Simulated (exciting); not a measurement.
**NaAsF6: the As K edge from the Bethe–Salpeter equation**

Aim: the As K absorption edge of NaAsF6 with the electron–hole interaction treated explicitly, and what each term of the kernel does.

Program: exciting sodium. Level of theory: X-ray absorption, core-level Bethe-Salpeter equation, exchange and statically screened direct term, Tamm-Dancoff, all-electron LAPW+lo LDA. Results are calculated unless marked as measured.

Most raw output is cut from this account.

**1. The structure**

The structure is trigonal, space group R-3 (No. 148). Conventional cell: a = 5.097 Å, b = 5.097 Å, c = 14.122 Å, α = 90.00°, β = 90.00°, γ = 120.00°. Nearest to As lie 6 F at 1.74 Å. Nearest to Na lie 6 F at 2.28 Å. F has 1 As at 1.74 Å and 1 Na at 2.28 Å nearest. Farther neighbours and most contacts between anions are not listed.

Structure file:

```
As Na F
1.0
     2.54832    1.47127    4.70729
    -2.54832    1.47127    4.70729
     0.00000   -2.94254    4.70729
As Na F
1 1 6
Direct
  0.00000 0.00000 0.00000
  0.50000 0.50000 0.50000
  0.34813 0.79001 0.07607
  0.07607 0.34813 0.79001
  0.79001 0.07607 0.34813
  0.65187 0.20999 0.92393
  0.92393 0.65187 0.20999
  0.20999 0.92393 0.65187
```

Differences between curves are given as r.m.s. difference over r.m.s. height.

**2. The self-consistent potential**

The species files are the program's own, with muffin-tin radii set in the input.

input.xml reads:

```
<input>
  <title>NaAsF6</title>
  <structure speciespath="." autormt="false" epslat="1.0e-5">
    <crystal>
      <basevect>4.8156212568 2.7803002290 8.8954975174</basevect>
      <basevect>-4.8156212568 2.7803002290 8.8954975174</basevect>
      <basevect>0.0000000000 -5.5606004579 8.8954975174</basevect>
    </crystal>
    <species speciesfile="As.xml" rmt="1.853">
      <atom coord="0.0000000000 0.0000000000 0.0000000000"/>
    </species>
    <species speciesfile="Na.xml" rmt="1.948">
      <atom coord="0.5000000000 0.5000000000 0.5000000000"/>
    </species>
    <species speciesfile="F.xml" rmt="1.343">
      <atom coord="0.3481305100 0.7900122800 0.0760717400"/>
      <atom coord="0.0760717400 0.3481305100 0.7900122800"/>
      <atom coord="0.7900122800 0.0760717400 0.3481305100"/>
      <atom coord="0.6518694900 0.2099877200 0.9239282600"/>
      <atom coord="0.9239282600 0.6518694900 0.2099877200"/>
      <atom coord="0.2099877200 0.9239282600 0.6518694900"/>
    </species>
  </structure>
  <groundstate do="fromscratch" xctype="LDA_PW" ngridk="3 3 3" rgkmax="6.5" gmaxvr="14" nempty="8" swidth="0.001" maxscl="100" epsengy="1e-5"/>
</input>
```

Command:

```
OMP_NUM_THREADS=1 mpirun -n 4 exciting
```

Wall time 2.3 min (4 MPI ranks of Intel Xeon at 2.70GHz, shared host).

The warnings file holds hints only, no warning.

The mesh shows a gap of 5.49 eV. Core levels (Dirac, from the valence top):

| atom | level | energy (eV) |
| --- | --- | --- |
| As | 2s1/2 | -1477.5 |
| As | 2p1/2 | -1320.8 |
| As | 2p3/2 | -1284.3 |
| As | 3s1/2 | -183.4 |
| As | 3p1/2 | -130.8 |
| As | 3p3/2 | -125.7 |
| Na | 1s1/2 | -1017.4 |
| F | 1s1/2 | -647.4 |

**3. A richer basis for the empty states**

Each species file gets more local orbitals, built from u and its energy derivative at 0.15 Ha and u at 0.9 Ha.

input.xml is that of step 2.

SPECIES.xml, added lines reads:

```
<lo l="L">  <!-- L = 0, 1, 2 -->
  <wf matchingOrder="0" trialEnergy="0.1500" searchE="false"/>
  <wf matchingOrder="1" trialEnergy="0.1500" searchE="false"/>
  <wf matchingOrder="0" trialEnergy="0.9000" searchE="false"/>
</lo>
```

Command:

```
OMP_NUM_THREADS=1 mpirun -n 4 exciting
```

Elapsed: 3.5 min, on 4 MPI ranks.

Against the first ground state the total energy moves by -17 meV an atom and the gap by 0.01 eV.

**4. Screening, kernels and BSE for As atom 1**

The absorber has 6 F at 1.74 Å (octahedral, site symmetry -3).

Edit input.xml of step 3 so:

```diff
@@ -23,3 +23,20 @@
   </structure>
-  <groundstate do="fromscratch" xctype="LDA_PW" ngridk="3 3 3" rgkmax="6.5" gmaxvr="14" nempty="8" swidth="0.001" maxscl="100" epsengy="1e-5"/>
+  <groundstate do="skip" xctype="LDA_PW" ngridk="3 3 3" rgkmax="6.5" gmaxvr="14" nempty="8" swidth="0.001" maxscl="100" epsengy="1e-5"/>
+  <xs xstype="BSE" ngridk="3 3 3" ngridq="3 3 3" vkloff="0.097 0.273 0.493" rgkmax="6.5" nempty="40" gqmax="3" lmaxapwwf="5" lmaxemat="2" broad="0.03932" tevout="true">
+    <energywindow intv="429.332 430.949" points="439"/>
+    <screening screentype="full" nempty="67"/>
+    <BSE xas="true" xasspecies="1" xasatom="1" xasedge="K" bsetype="singlet" nstlxas="1 36"/>
+    <qpointset>
+      <qpoint>0 0 0</qpoint>
+    </qpointset>
+    <plan>
+      <doonly task="xsgeneigvec"/>
+      <doonly task="writepmatxs"/>
+      <doonly task="scrgeneigvec"/>
+      <doonly task="scrwritepmat"/>
+      <doonly task="screen"/>
+      <doonly task="scrcoulint"/>
+      <doonly task="exccoulint"/>
+    </plan>
+  </xs>
 </input>
```

input.xml for the last start (plan only) reads:

```
  <plan>
    <doonly task="bse"/>
  </plan>
```

Command:

```
OMP_NUM_THREADS=1 mpirun -n 4 exciting
OMP_NUM_THREADS=4 exciting
```

The job ended after 38 min (4 MPI ranks).

Wall time by task: xsgeneigvec 44 s, writepmatxs 18 s, scrgeneigvec 45 s, scrwritepmat 18 s, screen 11 min, scrcoulint 12 min, exccoulint 13 min, bse 9 s.

The As K spectrum of As atom 1 (energy from the Kohn–Sham onset, core level to the lowest empty state found on the meshes used, 11694.73 eV; the ground-state mesh sets it, and the shifted mesh has its lowest transition 0.17 eV above it; Im ε scaled to the maximum of the singlet run; cut below the end of the band set):

| E (eV) | isotropic | ε ⊥ c | ε ∥ c |
| --- | --- | --- | --- |
| -7.0 | 0.02 | 0.02 | 0.02 |
| -6.5 | 0.03 | 0.03 | 0.03 |
| -6.0 | 0.03 | 0.03 | 0.03 |
| -5.5 | 0.04 | 0.04 | 0.04 |
| -5.0 | 0.05 | 0.05 | 0.05 |
| -4.5 | 0.06 | 0.06 | 0.06 |
| -4.0 | 0.07 | 0.07 | 0.07 |
| -3.5 | 0.09 | 0.09 | 0.09 |
| -3.0 | 0.12 | 0.12 | 0.12 |
| -2.5 | 0.17 | 0.17 | 0.17 |
| -2.0 | 0.24 | 0.24 | 0.24 |
| -1.5 | 0.37 | 0.37 | 0.36 |
| -1.0 | 0.58 | 0.59 | 0.57 |
| -0.5 | 0.87 | 0.87 | 0.86 |
| 0.0 | 0.99 | 0.99 | 1.00 |
| 0.5 | 0.78 | 0.78 | 0.80 |
| 1.0 | 0.51 | 0.51 | 0.52 |
| 1.5 | 0.34 | 0.33 | 0.34 |
| 2.0 | 0.24 | 0.23 | 0.25 |
| 2.5 | 0.19 | 0.18 | 0.20 |
| 3.0 | 0.17 | 0.16 | 0.18 |
| 3.5 | 0.15 | 0.14 | 0.16 |
| 4.0 | 0.13 | 0.13 | 0.13 |
| 4.5 | 0.11 | 0.11 | 0.11 |
| 5.0 | 0.10 | 0.10 | 0.10 |
| 5.5 | 0.09 | 0.09 | 0.09 |
| 6.0 | 0.08 | 0.08 | 0.08 |
| 6.5 | 0.07 | 0.07 | 0.07 |
| 7.0 | 0.06 | 0.06 | 0.06 |
| 7.5 | 0.06 | 0.06 | 0.06 |
| 8.0 | 0.05 | 0.05 | 0.05 |
| 8.5 | 0.05 | 0.05 | 0.05 |
| 9.0 | 0.05 | 0.05 | 0.05 |
| 9.5 | 0.05 | 0.05 | 0.05 |
| 10.0 | 0.05 | 0.05 | 0.06 |
| 10.5 | 0.05 | 0.05 | 0.06 |
| 11.0 | 0.05 | 0.05 | 0.05 |
| 11.5 | 0.05 | 0.06 | 0.05 |
| 12.0 | 0.05 | 0.06 | 0.05 |
| 12.5 | 0.06 | 0.06 | 0.05 |
| 13.0 | 0.06 | 0.07 | 0.05 |
| 13.5 | 0.06 | 0.07 | 0.05 |
| 14.0 | 0.06 | 0.07 | 0.05 |
| 14.5 | 0.06 | 0.06 | 0.06 |
| 15.0 | 0.05 | 0.05 | 0.06 |
| 15.5 | 0.05 | 0.05 | 0.07 |
| 16.0 | 0.05 | 0.04 | 0.07 |
| 16.5 | 0.05 | 0.04 | 0.07 |
| 17.0 | 0.05 | 0.04 | 0.07 |
| 17.5 | 0.05 | 0.04 | 0.07 |
| 18.0 | 0.05 | 0.04 | 0.07 |
| 18.5 | 0.05 | 0.04 | 0.06 |
| 19.0 | 0.05 | 0.05 | 0.06 |
| 19.5 | 0.05 | 0.05 | 0.06 |
| 20.0 | 0.05 | 0.05 | 0.05 |
| 20.5 | 0.04 | 0.04 | 0.05 |
| 21.0 | 0.04 | 0.04 | 0.04 |

Maxima (height): -0.1 eV (1.00).

The Hamiltonian has 1944 rows. The lowest groups of eigenvalues and the brightest ones, on the scale above (the program counts from the shifted mesh's onset, 0.17 eV higher). Core spinors bring spin-forbidden partners, so dark means forbidden by spin or by symmetry, and the shifted mesh splits states that symmetry would keep together:

| energy (eV) | states within 10 meV | relative strength |
| --- | --- | --- |
| -5.965 | 2 | dark |
| -1.004 | 2 | 0.0028 |
| -0.822 | 2 | 0.012 |
| -0.757 | 2 | 0.016 |
| -0.734 | 2 | 0.014 |
| -0.573 | 2 | 0.0047 |
| -0.151 | 2 | 0.034 |
| -0.081 | 4 | 1.00 |
| -0.068 | 6 | 0.91 |
| -0.053 | 2 | 0.061 |
| -0.035 | 6 | 0.89 |
| 3.128 | 2 | 0.053 |
| 3.329 | 4 | 0.075 |

**5. Independent particles**

Edit input.xml of step 4 so:

```diff
@@ -27,3 +27,3 @@
     <screening screentype="full" nempty="67"/>
-    <BSE xas="true" xasspecies="1" xasatom="1" xasedge="K" bsetype="singlet" nstlxas="1 36"/>
+    <BSE xas="true" xasspecies="1" xasatom="1" xasedge="K" bsetype="IP" nstlxas="1 36"/>
     <qpointset>
@@ -32,9 +32,3 @@
     <plan>
-      <doonly task="xsgeneigvec"/>
-      <doonly task="writepmatxs"/>
-      <doonly task="scrgeneigvec"/>
-      <doonly task="scrwritepmat"/>
-      <doonly task="screen"/>
-      <doonly task="scrcoulint"/>
-      <doonly task="exccoulint"/>
+      <doonly task="bse"/>
     </plan>
```

Command:

```
OMP_NUM_THREADS=4 exciting
```

It took 3 s on 4 threads.

Maxima (height): 6.6 eV (0.61) and 16.1 eV (0.10). Against the singlet run the r.m.s. difference is 115 %. Moving the earlier curve by +6.9 eV leaves 32 %. The highest maximum lies at 6.6 eV (0.61), against -0.1 eV (1.00).

**6. Exchange alone**

Edit input.xml of step 5 so:

```diff
@@ -27,3 +27,3 @@
     <screening screentype="full" nempty="67"/>
-    <BSE xas="true" xasspecies="1" xasatom="1" xasedge="K" bsetype="IP" nstlxas="1 36"/>
+    <BSE xas="true" xasspecies="1" xasatom="1" xasedge="K" bsetype="RPA" nstlxas="1 36"/>
     <qpointset>
```

Command:

```
OMP_NUM_THREADS=4 exciting
```

Run time: 10 s. Hardware: 4 threads.

Maxima (height): 6.6 eV (0.60) and 16.1 eV (0.10). The spectrum is that of the independent-particle run within 1 %.

**7. Direct term alone**

Edit input.xml of step 6 so:

```diff
@@ -27,3 +27,3 @@
     <screening screentype="full" nempty="67"/>
-    <BSE xas="true" xasspecies="1" xasatom="1" xasedge="K" bsetype="RPA" nstlxas="1 36"/>
+    <BSE xas="true" xasspecies="1" xasatom="1" xasedge="K" bsetype="triplet" nstlxas="1 36"/>
     <qpointset>
```

Command:

```
OMP_NUM_THREADS=4 exciting
```

Run time: 9 s. Hardware: 4 threads.

Maxima (height): -0.1 eV (1.00). The spectrum is that of the singlet run within 1 %.

**8. Broadening**

Changed against the first singlet run: half width (eV) from 1.07 to 0.27.

Edit input.xml of step 7 so:

```diff
@@ -24,6 +24,6 @@
   <groundstate do="skip" xctype="LDA_PW" ngridk="3 3 3" rgkmax="6.5" gmaxvr="14" nempty="8" swidth="0.001" maxscl="100" epsengy="1e-5"/>
-  <xs xstype="BSE" ngridk="3 3 3" ngridq="3 3 3" vkloff="0.097 0.273 0.493" rgkmax="6.5" nempty="40" gqmax="3" lmaxapwwf="5" lmaxemat="2" broad="0.03932" tevout="true">
-    <energywindow intv="429.332 430.949" points="439"/>
+  <xs xstype="BSE" ngridk="3 3 3" ngridq="3 3 3" vkloff="0.097 0.273 0.493" rgkmax="6.5" nempty="40" gqmax="3" lmaxapwwf="5" lmaxemat="2" broad="0.00992" tevout="true">
+    <energywindow intv="429.332 430.949" points="488"/>
     <screening screentype="full" nempty="67"/>
-    <BSE xas="true" xasspecies="1" xasatom="1" xasedge="K" bsetype="triplet" nstlxas="1 36"/>
+    <BSE xas="true" xasspecies="1" xasatom="1" xasedge="K" bsetype="singlet" nstlxas="1 36"/>
     <qpointset>
```

Command:

```
OMP_NUM_THREADS=4 exciting
```

Wall time 7.5 s (4 threads).

Against the singlet run the r.m.s. difference is 124 %. The highest maximum lies at 0.0 eV (3.74), against -0.1 eV (1.00). Only the width of each line changes; the area stays. A table step wider than the lines misses their tops.

| E (eV) | first run | this run |
| --- | --- | --- |
| -7.0 | 0.02 | 0.01 |
| -6.0 | 0.03 | 0.01 |
| -5.0 | 0.05 | 0.01 |
| -4.0 | 0.07 | 0.02 |
| -3.0 | 0.12 | 0.03 |
| -2.0 | 0.24 | 0.08 |
| -1.0 | 0.58 | 0.35 |
| 0.0 | 0.99 | 3.60 |
| 1.0 | 0.51 | 0.24 |
| 2.0 | 0.24 | 0.08 |
| 3.0 | 0.17 | 0.14 |
| 4.0 | 0.13 | 0.08 |
| 5.0 | 0.10 | 0.07 |
| 6.0 | 0.08 | 0.07 |
| 7.0 | 0.06 | 0.04 |
| 8.0 | 0.05 | 0.04 |
| 9.0 | 0.05 | 0.03 |
| 10.0 | 0.05 | 0.05 |
| 11.0 | 0.05 | 0.04 |
| 12.0 | 0.05 | 0.05 |
| 13.0 | 0.06 | 0.06 |
| 14.0 | 0.06 | 0.07 |
| 15.0 | 0.05 | 0.05 |
| 16.0 | 0.05 | 0.05 |
| 17.0 | 0.05 | 0.05 |
| 18.0 | 0.05 | 0.05 |
| 19.0 | 0.05 | 0.05 |
| 20.0 | 0.05 | 0.06 |
| 21.0 | 0.04 | 0.04 |

**9. Local-field cutoff**

Changed against the first singlet run: cutoff of the kernels (bohr⁻¹) from 3 to 1.5.

Edit input.xml of step 8 so:

```diff
@@ -24,4 +24,4 @@
   <groundstate do="skip" xctype="LDA_PW" ngridk="3 3 3" rgkmax="6.5" gmaxvr="14" nempty="8" swidth="0.001" maxscl="100" epsengy="1e-5"/>
-  <xs xstype="BSE" ngridk="3 3 3" ngridq="3 3 3" vkloff="0.097 0.273 0.493" rgkmax="6.5" nempty="40" gqmax="3" lmaxapwwf="5" lmaxemat="2" broad="0.00992" tevout="true">
-    <energywindow intv="429.332 430.949" points="488"/>
+  <xs xstype="BSE" ngridk="3 3 3" ngridq="3 3 3" vkloff="0.097 0.273 0.493" rgkmax="6.5" nempty="40" gqmax="1.5" lmaxapwwf="5" lmaxemat="2" broad="0.03932" tevout="true">
+    <energywindow intv="429.332 430.949" points="439"/>
     <screening screentype="full" nempty="67"/>
@@ -32,3 +32,6 @@
     <plan>
-      <doonly task="bse"/>
+      <doonly task="xsgeneigvec"/>
+      <doonly task="screen"/>
+      <doonly task="scrcoulint"/>
+      <doonly task="exccoulint"/>
     </plan>
```

input.xml for the last start (plan only) reads:

```
  <plan>
    <doonly task="bse"/>
  </plan>
```

Command:

```
OMP_NUM_THREADS=1 mpirun -n 4 exciting
OMP_NUM_THREADS=4 exciting
```

It took 13 min on 4 MPI ranks.

Wall time by task: xsgeneigvec 35 s, screen 4.6 min, scrcoulint 5.5 min, exccoulint 1.7 min, bse 7.3 s.

These settings are cheaper. The spectrum differs from the singlet run by 5 % r.m.s. The first bright state moves from -0.08 to -0.05 eV. The kernels miss the short-range part of the Coulomb interaction, its components above their cutoff.

| E (eV) | first run | this run |
| --- | --- | --- |
| -7.0 | 0.02 | 0.02 |
| -6.0 | 0.03 | 0.03 |
| -5.0 | 0.05 | 0.05 |
| -4.0 | 0.07 | 0.07 |
| -3.0 | 0.12 | 0.11 |
| -2.0 | 0.24 | 0.23 |
| -1.0 | 0.58 | 0.54 |
| 0.0 | 0.99 | 0.98 |
| 1.0 | 0.51 | 0.53 |
| 2.0 | 0.24 | 0.24 |
| 3.0 | 0.17 | 0.16 |
| 4.0 | 0.13 | 0.12 |
| 5.0 | 0.10 | 0.10 |
| 6.0 | 0.08 | 0.08 |
| 7.0 | 0.06 | 0.06 |
| 8.0 | 0.05 | 0.05 |
| 9.0 | 0.05 | 0.05 |
| 10.0 | 0.05 | 0.05 |
| 11.0 | 0.05 | 0.06 |
| 12.0 | 0.05 | 0.06 |
| 13.0 | 0.06 | 0.06 |
| 14.0 | 0.06 | 0.07 |
| 15.0 | 0.05 | 0.06 |
| 16.0 | 0.05 | 0.06 |
| 17.0 | 0.05 | 0.06 |
| 18.0 | 0.05 | 0.06 |
| 19.0 | 0.05 | 0.06 |
| 20.0 | 0.05 | 0.06 |
| 21.0 | 0.04 | 0.05 |

**10. The levels of theory side by side**

| level | curve passes 0.15 (eV) | highest maximum (eV) | its height |
| --- | --- | --- | --- |
| IP | 4.0 | 6.6 | 0.61 |
| RPA | 4.0 | 6.6 | 0.60 |
| direct only | -2.6 | -0.1 | 1.00 |
| singlet | -2.6 | -0.1 | 1.00 |

| E (eV) | IP | RPA | direct only | singlet |
| --- | --- | --- | --- | --- |
| -7.0 | 0.01 | 0.01 | 0.02 | 0.02 |
| -6.0 | 0.01 | 0.01 | 0.03 | 0.03 |
| -5.0 | 0.01 | 0.01 | 0.05 | 0.05 |
| -4.0 | 0.01 | 0.01 | 0.07 | 0.07 |
| -3.0 | 0.01 | 0.01 | 0.12 | 0.12 |
| -2.0 | 0.01 | 0.01 | 0.24 | 0.24 |
| -1.0 | 0.02 | 0.02 | 0.58 | 0.58 |
| 0.0 | 0.02 | 0.02 | 0.99 | 0.99 |
| 1.0 | 0.03 | 0.03 | 0.51 | 0.51 |
| 2.0 | 0.05 | 0.05 | 0.24 | 0.24 |
| 3.0 | 0.08 | 0.08 | 0.17 | 0.17 |
| 4.0 | 0.15 | 0.15 | 0.13 | 0.13 |
| 5.0 | 0.30 | 0.30 | 0.10 | 0.10 |
| 6.0 | 0.53 | 0.53 | 0.08 | 0.08 |
| 7.0 | 0.58 | 0.58 | 0.06 | 0.06 |
| 8.0 | 0.48 | 0.48 | 0.05 | 0.05 |
| 9.0 | 0.35 | 0.35 | 0.05 | 0.05 |
| 10.0 | 0.21 | 0.21 | 0.05 | 0.05 |
| 11.0 | 0.14 | 0.14 | 0.05 | 0.05 |
| 12.0 | 0.11 | 0.11 | 0.05 | 0.05 |
| 13.0 | 0.09 | 0.09 | 0.06 | 0.06 |
| 14.0 | 0.08 | 0.08 | 0.06 | 0.06 |
| 15.0 | 0.09 | 0.09 | 0.05 | 0.05 |
| 16.0 | 0.10 | 0.10 | 0.05 | 0.05 |
| 17.0 | 0.09 | 0.09 | 0.05 | 0.05 |
| 18.0 | 0.08 | 0.08 | 0.05 | 0.05 |
| 19.0 | 0.08 | 0.08 | 0.05 | 0.05 |
| 20.0 | 0.08 | 0.08 | 0.05 | 0.05 |
| 21.0 | 0.09 | 0.09 | 0.04 | 0.04 |

**11. Summary of results**

* absorber and edge: As K, atom 1
* surroundings: 6 F at 1.74 Å (octahedral, site symmetry -3)
* first bright state: -0.08 eV from the Kohn–Sham onset, on this mesh
* highest maximum: -0.1 eV
* cost of the BSE run: 38 min on 4 MPI ranks of Intel Xeon at 2.70GHz, shared host; the last task ran on as many threads

In words: Is a core exciton bound? Undecided on this mesh: the first bright state (over 5 % of the brightest) lies at -0.08 eV from the Kohn–Sham onset and at -0.25 eV from the lowest bare transition of its own mesh; weaker or dark states reach down to -5.97 eV. Changing the half width (eV) from 1.07 to 0.27 alters the spectrum by 124 % r.m.s. Exchange alone changes the independent-particle spectrum by 0.0 % r.m.s. Leaving exchange out of the full kernel changes the spectrum by 0.0 % r.m.s. Binding energies aren't converged on 27 k points, and fine structure above the first lines is partly noise of the mesh. Exchange and the short-range direct term aren't converged in the kernel cutoff. The zero comes from the unshifted 3×3×3 ground-state mesh; it is exact only where the band minimum lies on that mesh. The Kohn–Sham onset, 11695 eV, is no photon energy (tabulated edge of the element: 11867 eV): the scale needs a rigid shift. No quasiparticle correction widens the gap or stretches the bands. Vibrations and energy-dependent lifetimes are left out. The structure is a Materials Project entry, computed there, and may be a hypothetical form.

[Logs are printed without paths, hosts, clocks, repeated set-up lines and the standing remarks that a program may print on its own settings, such as how far it seeks lower states.]

[Hosts, paths, dates, database ids (printed as entryN), source tags and the programs' standing remarks are cut or masked in the printed files.]
